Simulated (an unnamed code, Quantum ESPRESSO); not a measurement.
# CsH: heat capacity C_V against temperature, fitted and tested on a withheld row

System: CsH, 1 Cs and 1 H in the cell, space group Pm-3m. Cell as run: a = 3.637, b = 3.637, c = 3.637 Å, angles 90.0, 90.0, 90.0°, 2 atoms.

Method: DFT LDA, scalar-relativistic, plane waves, PseudoDojo norm-conserving pseudopotentials (Quantum ESPRESSO 7.5). Settings shared by all rows: cutoff 74 Ry, 6×6×6 k-mesh, fixed occupations, 2×2×2 q-mesh, acoustic sum rule “crystal”, DOS mesh 12×12×12. These are harmonic frequencies at zero temperature: anharmonic shifts and linewidths and thermal expansion are left out. Spin-orbit coupling is left out, which can matter for the heavy elements here. The unnamed code's log warns that force constants on this k mesh are to be taken as unconverged, an error that the frequencies of both programs share. The q mesh stands for a supercell only 7.3 Å across, so branches between the solved wavevectors are rough. The cutoff lies under the value recommended for these files.

Harmonic thermodynamic functions per atom, summed over the density of states scaled to three modes an atom; melting is ignored.

The table, with one value held back:

```
temperature (K)  heat capacity C_V (J/mol-atom/K)
              0                              0.00
             50                              9.54
            100                             12.04
            200                             16.55
            300                             19.87
            400                             21.70
            500                                 ?
            600                             23.35
            700                             23.75
            800                             24.01
            900                             24.20
           1000                             24.34
```

**Question.** Fit the rows given and predict the heat capacity C_V at temperature = 500 K.

**Law.** At high temperature the harmonic heat capacity approaches 3R as C_V = 3R (1 − Θ²/20T² + b/T⁴), a parabola in 1/T², with Θ the second-moment Debye temperature. Only rows above 0.85 × 3R are used. In symbols, C_V = c0 + c1 w + c2 w², w = 10⁴/T², with heat capacity C_V in J/mol-atom/K.

**Fit.** Least squares on 6 rows gives c0 = 24.935, c1 = -61.3156 and c2 = 152.906.

```
temperature (K)         w  computed     fit  computed − fit
            400    0.0625     21.70  21.700           0.000
            600  0.027778     23.35  23.350           0.000
            700  0.020408     23.75  23.747           0.003
            800  0.015625     24.01  24.014          -0.004
            900  0.012346     24.20  24.201          -0.001
           1000      0.01     24.34  24.337           0.003
```

The intercept, 24.93, stands against 3R = 24.94 J/(mol K). From the linear term, Θ = √(−20 × 10⁴ c1 / c0) = 701 K.

**Prediction.** At temperature = 500 K, w = 0.04, so the law predicts 22.727 J/mol-atom/K. The computed value is 22.73 J/mol-atom/K, within one unit of its last digit of the prediction. The row lies between fitted rows, so this is an interpolation. The miss is of the size of the rounding of the printed values.

Wall times in the study that this comes from, which may hold more runs than are used here (LDA, CsH, 2 atoms, k-mesh 6×6×6, cutoff 74 Ry), on shared hosts:

| program | run | q-mesh | hardware | wall time |
| --- | --- | --- | --- | --- |
| Quantum ESPRESSO's pw.x | SCF | – | 2 MPI ranks of Arm Neoverse V2 | 5.6 s |
| Quantum ESPRESSO's ph.x | phonons by linear response | 2×2×2 | 2 MPI ranks of Arm Neoverse V2 | 3.9 min |
| Quantum ESPRESSO's matdyn.x | phonon density of states | 2×2×2 | 1 thread of Arm Neoverse V2 | 2.8 s |

Each time is that of one step. Some steps read the files of earlier runs, which need not all be listed here.

[Host names and launcher messages were left out of these logs when they were recorded.]

[Logs are printed without paths, hosts, clocks, repeated set-up lines and the standing remarks that a program may print on its own settings, such as how far it seeks lower states.]

[Hosts, paths, dates, database ids (printed as entryN), source tags and the programs' standing remarks are cut or masked in the printed files.]
